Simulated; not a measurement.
# Formation energy and levels of the substitutional impurity Ag_Al in AlN (F-43m)

Aim: at which Fermi levels does Ag_Al in AlN (F-43m) change its charge? The model is a cell of 54 host atoms with 1 Al taken out and 1 Ag put in.

Method: place-levels on r2SCAN runs: charge-transition levels and formation energies with image-charge correction and potential alignment at the atomic sites; PAW set soft_1.

## 1. The starting structure

The cell holds 54 atoms: 26 Al, 27 N and 1 Ag. Cell: a = 9.269 Å, b = 9.269 Å, c = 9.269 Å, α = 60.0°, β = 60.0°, γ = 60.0°. It derives from AlN (space group F-43m). Nearest the centre at fractional (0.333, 0.667, 0.667): Ag35 at 0.00 Å, N34 at 1.89 Å, N30 at 1.89 Å, N18 at 1.89 Å, N36 at 1.89 Å, Al23 at 3.09 Å, Al31 at 3.09 Å, Al5 at 3.09 Å.

As a file:

```xyz
54
Lattice="0.0000 6.5542 6.5542 6.5542 0.0000 6.5542 6.5542 6.5542 0.0000" Properties=species:S:1:pos:R:3 pbc="T T T"
Al    0.0000    0.0000    0.0000
N     1.0924    1.0924    1.0924
Al    2.1847    2.1847    0.0000
N     3.2771    3.2771    1.0924
Al    4.3695    4.3695    0.0000
N     5.4618    5.4618    1.0924
Al    2.1847    0.0000    2.1847
N     3.2771    1.0924    3.2771
Al    4.3695    2.1847    2.1847
N     5.4618    3.2771    3.2771
Al    6.5542    4.3695    2.1847
N     7.6466    5.4618    3.2771
Al    4.3695    0.0000    4.3695
N     5.4618    1.0924    5.4618
Al    6.5542    2.1847    4.3695
N     7.6466    3.2771    5.4618
Al    8.7389    4.3695    4.3695
N     9.8313    5.4618    5.4618
Al    0.0000    2.1847    2.1847
N     1.0924    3.2771    3.2771
Al    2.1847    4.3695    2.1847
N     3.2771    5.4618    3.2771
Al    4.3695    6.5542    2.1847
N     5.4618    7.6466    3.2771
Al    2.1847    2.1847    4.3695
N     3.2771    3.2771    5.4618
Al    4.3695    4.3695    4.3695
N     5.4618    5.4618    5.4618
Al    6.5542    6.5542    4.3695
N     7.6466    7.6466    5.4618
Al    4.3695    2.1847    6.5542
N     5.4618    3.2771    7.6466
Al    6.5542    4.3695    6.5542
N     7.6466    5.4618    7.6466
Ag    8.7389    6.5542    6.5542
N     9.8313    7.6466    7.6466
Al    0.0000    4.3695    4.3695
N     1.0924    5.4618    5.4618
Al    2.1847    6.5542    4.3695
N     3.2771    7.6466    5.4618
Al    4.3695    8.7389    4.3695
N     5.4618    9.8313    5.4618
Al    2.1847    4.3695    6.5542
N     3.2771    5.4618    7.6466
Al    4.3695    6.5542    6.5542
N     5.4618    7.6466    7.6466
Al    6.5542    8.7389    6.5542
N     7.6466    9.8313    7.6466
Al    4.3695    4.3695    8.7389
N     5.4618    5.4618    9.8313
Al    6.5542    6.5542    8.7389
N     7.6466    7.6466    9.8313
Al    8.7389    8.7389    8.7389
N     9.8313    9.8313    9.8313
```

The host's dielectric constants go in as inputs: 4.64 for the electrons alone, 8.51 with the ions, computed on the host (DFPT, PBEsol, on the r2SCAN cell), and a cell off the functional's own equilibrium shifts the ionic part.

The cell's shortest repeat is 9.3 Å.

## 2. The runs of each charge state

A transition level is the Fermi level at which two charge states cost the same, so each charge needs its own total energy, at its own relaxed structure.

Random displacements of about 0.05 Å break the site symmetry at the start, so that the relaxation can reach a distorted minimum if there is one. Forces are taken at one point at (¼, ¼, ¼). The cell holds 2 electrons more than the neutral one, with a uniform background that keeps it neutral on the whole.

The sampling was tested on the host first: at the k-points planned (1x1x1 shifted 0.25 0.25 0.25) its energy lies 0.045 eV an atom from the dense-mesh value, so the final energies take a denser sampling.

One state's input; the others differ in charge, spin, start and seed, and in occupations where the table says so.

Contents of qm2.relax/input.yaml:

```yaml
crystal:
  lattice:
    - [0.0, 2.18472995, 2.18472995]
    - [2.18472995, 0.0, 2.18472995]
    - [2.18472995, 2.18472995, 0.0]
  atoms:
    - { symbol: Al, position: [0.0, 0.0, 0.0] }
    - { symbol: "N", position: [0.25, 0.25, 0.25] }
  supercell: [3, 3, 3]
  defects: [{ substitution: { at: 34, symbol: Ag } }]
total_charge: -2
basis:
  ecutwfc: 500
  xc_grid: 2
hamiltonian:
  xc: r2scan
  pseudopotentials: { kind: paw, paw: { folder: soft_1 } }
kpoints:
  mp_grid: { grid: [1, 1, 1], shift: [0.25, 0.25, 0.25] }
scf:
  occupations: { method: fixed }
  max_iter: 80
output:
  forces: true
  charged_corrections: { epsilon: 4.64, static_epsilon: 8.51 }
relax:
  f_tol: 0.02
  max_steps: 80
  random_displacement: { amplitude: 0.05, seed: 8980 }
checkpoint:
  write: "../qm2.relax.run"
  compress: false
  write_wavefunctions: true
  write_every: 100000
```

Started as:

```console
$ dft run input.yaml --threads 4 --pin off --max-ram 7536MiB --backend cpu --events-out ev --progress --plain --runs-dir out
```

The relaxed structure is kept and the sampling changed to a 2×2×2 shifted mesh.

The run of this state that the levels use, under r2SCAN:

Contents of qm2.point/input.yaml:

```yaml
crystal:
  checkpoint: "../qm2.relax.run"
  host: checkpoint
total_charge: -2
basis:
  ecutwfc: 500
  xc_grid: 2
hamiltonian:
  xc: r2scan
  pseudopotentials: { kind: paw, paw: { folder: soft_1 } }
kpoints:
  mp_grid: { grid: [2, 2, 2], shift: [0.5, 0.5, 0.5] }
scf:
  occupations: { method: fermi_dirac, width: 0.01 }
  max_iter: 80
output:
  forces: true
  eigenvalues: true
  charged_corrections:
    epsilon: 4.64
    static_epsilon: 8.51
    defect_position: [0.333333, 0.666667, 0.666667]
  eigenstates: { localisation: true }
  populations: true
  band_densities: [{ bands: [v1, v1] }, { bands: [c1, c1] }]
  write_density: true
  write_potential: true
  volumetric_format: npy
checkpoint:
  read: "../qm2.relax.run"
  write: "../qm2.point.run"
  compress: false
  write_wavefunctions: false
  write_every: 100000
```

Relaxations under r2SCAN at one point at (¼, ¼, ¼); times on 4 threads of Arm Neoverse V1, shared host:

```csv
charge,moment (μB),occupations,outcome,steps,largest displacement against the far atoms (Å),time
−2,0,fixed,converged,6,0.31,56 s
−1,1,fixed,converged,10,0.28,3.8 min
0,0,fixed,converged,9,0.28,98 s
0,2,fixed,converged,8,0.27,2.8 min
+1,1,fixed,converged,6,0.27,2.6 min
+1,3,fixed,converged,7,0.24,2.2 min
```

Single points under r2SCAN at a 2×2×2 shifted mesh; times on 4 threads of Arm Neoverse V1, shared host:

```
charge  moment (μB)  occupations    outcome     time
    −2            0  fermi-dirac  converged     51 s
    −1            1  fermi-dirac  converged  2.1 min
     0            0  fermi-dirac  converged     58 s
     0            2  fermi-dirac  converged  2.3 min
    +1            1  fermi-dirac  converged  1.9 min
    +1            3  fermi-dirac  converged  1.9 min
```

Distances (Å) from Ag35 to the nearest atoms after relaxation with r2SCAN:

```
charge  moment (μB)      1.      2.      3.      4.       5.       6.
    −2            0  N 2.17  N 2.19  N 2.19  N 2.19  Al 3.06  Al 3.06
    −1            1  N 2.14  N 2.16  N 2.16  N 2.17  Al 3.08  Al 3.08
     0            0  N 2.09  N 2.10  N 2.17  N 2.17  Al 3.03  Al 3.03
     0            2  N 2.13  N 2.15  N 2.15  N 2.15  Al 3.09  Al 3.09
    +1            1  N 2.12  N 2.12  N 2.13  N 2.16  Al 3.12  Al 3.12
    +1            3  N 2.13  N 2.13  N 2.13  N 2.14  Al 3.12  Al 3.12
```

## 3. place-levels, r2SCAN

A charged cell interacts with its images and the background, and its potential has another zero than the host's. place-levels removes the first by a point-charge model, screened by the static dielectric constant since the ions have relaxed around the charge, and the second by comparing potentials at atoms far from the defect.

The host is a run of the defect-free crystal in the same cutoffs, grids and k-points, so that basis and sampling errors cancel in part in the differences. The host is run in a cell of 2 atoms on a matching mesh. Its band edges are searched through the zone by a band path, so the gap is smaller than, or equal to, that on the mesh. Chemical potentials are energies per atom of Al (fcc) and Ag (fcc), run with the same functional and cutoff.

Contents of levels.point.yaml:

```yaml
host:
  run: host.point.run
states: [qm2.point.run, qm1_M1.point.run, q0.point.run, q0_M2.point.run, qp1_M1.point.run, qp1_M3.point.run]
geometry_from:
  qm2.point.run: qm2.relax.run
  qm1_M1.point.run: qm1_M1.relax.run
  q0.point.run: q0.relax.run
  q0_M2.point.run: q0_M2.relax.run
  qp1_M1.point.run: qp1_M1.relax.run
  qp1_M3.point.run: qp1_M3.relax.run
  host.point.run: host.relax.run
chemical_potentials:
  Al:
    energy: -540.418346
    dataset: <sha256 of the dataset>
  Ag:
    energy: -7604.007073
    dataset: "<sha256 of the dataset>"
epsilon: 4.64
static_epsilon: 8.51
vertical:
  - { from: qm2.point.run, to: qm2.point_neutral.run }
  - { from: qm1_M1.point.run, to: qm1_M1.point_neutral.run }
  - { from: qp1_M1.point.run, to: qp1_M1.point_neutral.run }
  - { from: qp1_M3.point.run, to: qp1_M3.point_neutral.run }
```

Started as:

```console
$ dft place-levels levels.point.yaml -- --threads 4 --pin off --max-ram 7536MiB
```

Numbers of over 12 decimals in the logs are rounded to 6 here.

Log:

```text
[... repeated set-up lines and file paths are left out, and long positions are rounded to six places ...]
(+1/0) 0.694 eV above the valence edge, 3.224 eV under the conduction edge
(0/-1) 1.615 eV above the valence edge, 2.303 eV under the conduction edge
(-1/-2) 2.449 eV above the valence edge, 1.469 eV under the conduction edge
formation energy of charge +1: +7.486 eV with the Fermi level at the valence edge
formation energy of charge 0: +8.180 eV with the Fermi level at the valence edge
formation energy of charge -1: +9.795 eV with the Fermi level at the valence edge
formation energy of charge -2: +12.244 eV with the Fermi level at the valence edge
vertical -2 to 0: no energy, since no alignment is typed
  the change from vertical[0].from (qm2.point.run) to vertical[0].to (qm2.point_neutral.run): by its potential at epsilon 4.64 it stands at 0.392 0.724 0.725, with an rms radius of about 2.0 Å (1.2 1.2 1.2 Å across the planes of the cell's vectors); [...]
vertical -1 to 0: no energy, since no alignment is typed
  the change from vertical[1].from (qm1_M1.point.run) to vertical[1].to (qm1_M1.point_neutral.run): by its potential at epsilon 4.64 it stands at 0.397 0.730 0.732, with an rms radius of about 1.9 Å (1.1 1.1 1.0 Å across the planes of the cell's vectors); [...]
vertical +1 to 0: no energy, since no alignment is typed
  the change from vertical[2].from (qp1_M1.point.run) to vertical[2].to (qp1_M1.point_neutral.run): by its potential at epsilon 4.64 it stands at 0.395 0.709 0.729, with an rms radius of about 1.6 Å (0.9 1.1 0.9 Å across the planes of the cell's vectors); [...]
vertical +1 to 0: no energy, since no alignment is typed
  the change from vertical[3].from (qp1_M3.point.run) to vertical[3].to (qp1_M3.point_neutral.run): by its potential at epsilon 4.64 it stands at 0.387 0.719 0.720, with an rms radius of about 1.5 Å (0.8 0.8 0.8 Å across the planes of the cell's vectors); [...]
  edges by r2scan, gap 3.918 eV; the host is sampled to repeats of 18.54 Å
  the defect's cells are sampled to repeats of 18.54 Å, like sampling
  charge +1: -32130.6377 eV with its correction of +0.594 eV, at epsilon 8.51, aligned at sites: +0.2983 eV, mean over 19 atomic sites at or beyond 4.63 Å from the host's site at [0.3332, 0.6666, 0.6666] by the defect at [0.3333, 0.6667, 0.6667], with [...]
  charge 0: +0.000 eV for its dipole among its images, +0.000 omitted
  charge -1: -32114.9268 eV with its correction of -0.064 eV, at epsilon 8.51, aligned at sites: +0.3602 eV, mean over 19 atomic sites at or beyond 4.63 Å from the host's site at [0.3332, 0.6666, 0.6666] by the defect at [0.3333, 0.6667, 0.6667], with [...]
  charge -2: -32105.7774 eV with its correction of +0.388 eV, at epsilon 8.51, aligned at sites: +0.3978 eV, mean over 19 atomic sites at or beyond 4.63 Å from the host's site at [0.3332, 0.6666, 0.6666] by the defect at [0.3333, 0.6667, 0.6667], with [...]
  charge +1: states[4] (qp1_M1.point.run) stands 0.105 eV higher, with a moment of 1.00 μB against 3.00
  charge 0: states[2] (q0.point.run) stands 0.287 eV higher, with a moment of 0.00 μB against 2.00
  states[2] (q0.point.run): levels filled in part (TS 0.006 eV): its energy is of no whole electron's
  of states[5] (qp1_M3.point.run): stability_check_not_made
  of states[3] (q0_M2.point.run): its alignment with the host at atomic sites is doubtful: the mean over the far sites moves by +0.0960 eV from their farther parts to their nearer, more than 0.05 eV. [...]
  of states[1] (qm1_M1.point.run): its alignment with the host at atomic sites is doubtful: the mean over the far sites moves by +0.2591 eV from their farther parts to their nearer, more than 0.05 eV. [...]
  of states[0] (qm2.point.run): it parts from the run that its charge is read beside by 2 carriers, of which the mean alone is read, by its potential at epsilon 4.64, taken for that of held ions (one typed too small widens it): that is narrow, but one of them [...]
  of states[4] (qp1_M1.point.run): its alignment with the host at atomic sites is doubtful: the mean over the far sites moves by -0.0637 eV from their farther parts to their nearer, more than 0.05 eV. [...]
  of states[2] (q0.point.run): its alignment with the host at atomic sites is doubtful: the mean over the far sites moves by +0.0741 eV from their farther parts to their nearer, more than 0.05 eV. [...]
  of vertical[0].from (qm2.point.run): it parts from the run that its charge is read beside by 2 carriers, of which the mean alone is read, by its potential at epsilon 4.64, taken for that of held ions (one typed too small widens it): that is narrow, but one [...]
  vertical[0].to (qm2.point_neutral.run): levels filled in part (TS 0.019 eV): its energy is of no whole electron's
  of vertical[1].from (qm1_M1.point.run): stability_check_not_made
  vertical[1].to (qm1_M1.point_neutral.run): levels filled in part (TS 0.013 eV): its energy is of no whole electron's
  of vertical[2].from (qp1_M1.point.run): stability_check_not_made
  vertical[2].to (qp1_M1.point_neutral.run): levels filled in part (TS 0.016 eV): its energy is of no whole electron's
  of vertical[3].from (qp1_M3.point.run): stability_check_not_made
  vertical[3].to (qp1_M3.point_neutral.run): levels filled in part (TS 0.019 eV): its energy is of no whole electron's
```

Elapsed: 0.6 s, on 4 threads of Arm Neoverse V1, shared host.

(Continued in part 2 of 2.)

[Logs are printed without paths, hosts, clocks, repeated set-up lines and the standing remarks that a program may print on its own settings, such as how far it seeks lower states.]

[Hosts, paths, dates, database ids (printed as entryN), source tags and the programs' standing remarks are cut or masked in the printed files.]

[Where a table of states has a column of steps, it counts the stored structures, which are thinned; the runs took as many ionic steps or more.]

[A defect's name tells the site on which it was built; relaxed atoms can leave that site.]

[For some hosts the program warned that the k-mesh of the response run may be too coarse for force constants and the static dielectric constant; such warnings are not shown here.]
